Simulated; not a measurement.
# AlAs (F-43m): stress along the axis against strain, fitted and tested on a withheld row

System: AlAs (F-43m), 1 Al and 1 As in the cell. From the study “AlAs (F-43m) under uniaxial strain along [001]”.

Method: DFT LDA, scalar-relativistic, plane waves, PAW; PAW set soft_1. Settings shared by all rows: cutoff 420 eV. The PAW files were made for PBE; the program adapts parts of them to the functional of the run, but their partial waves stay those of PBE, an approximation that was not tested in this session. Only the zone centre was solved, so an instability at another wavevector cannot show here.

Stress is positive in compression; energies are extrapolated to zero smearing, and E0 is that at rest; the edges not held and the atoms are relaxed in each cell.

Computed values, one withheld:

```
strain (%)  stress along the axis (GPa)
        -4                        2.655
        -3                        2.053
        -2                            ?
        -1                        0.726
         0                        0.004
         1                       -0.759
         2                       -1.553
         3                       -2.380
         4                       -3.238
```

Q: Choose a law, fit it, and give the withheld stress along the axis (strain = -2 %).

**Law.** Hooke's law makes the stress proportional to the strain at first, and higher-order elasticity bends the line, so a cubic is fitted; stress is positive in compression. In symbols, σ = c0 + c1 x + c2 x² + c3 x³, x in %, with stress along the axis in GPa.

**Fit.** Least squares on 8 rows gives c0 = 0.0024256, c1 = -0.74221, c2 = -0.018389 and c3 = 3.5278e-4.

```
strain (%)  computed      fit  computed − fit
        -4     2.655   2.6545          0.0005
        -3     2.053   2.0540         -0.0010
        -1     0.726   0.7259          0.0001
         0     0.004   0.0024          0.0016
         1    -0.759  -0.7578         -0.0012
         2    -1.553  -1.5527         -0.0003
         3    -2.380  -2.3802          0.0002
         4    -3.238  -3.2381          0.0001
```

The slope at zero strain gives a Young’s modulus of −100 c1 = 74.2 GPa along [001].

**Prediction.** At strain = -2 % the law predicts 1.4105 GPa. The computed value is 1.409 GPa, 0.0015 below the prediction (0.1 % of it). The row lies between fitted rows, so this is an interpolation. The miss is 1.8 times the rms residual of the fit, 0.0008.

Measured cost of this study's runs, whether or not they are used above (LDA, AlAs, 2 atoms, cutoff 420 eV), all on 4 threads of Arm Neoverse V2, shared host:

| run | k-mesh | runs | wall time |
| --- | --- | --- | --- |
| cell relaxation | 8×8×8 | 1 | 2 s |
| cell relaxation | 12×12×12 | 9 | 2.5 to 9.4 s each |
| DFPT phonons | 12×12×12 | 9 | 29 s to 1.8 min each |

[Logs are printed without paths, hosts, clocks, repeated set-up lines and the standing remarks that a program may print on its own settings, such as how far it seeks lower states.]

[Hosts, paths, dates, database ids (printed as entryN), source tags and the programs' standing remarks are cut or masked in the printed files.]
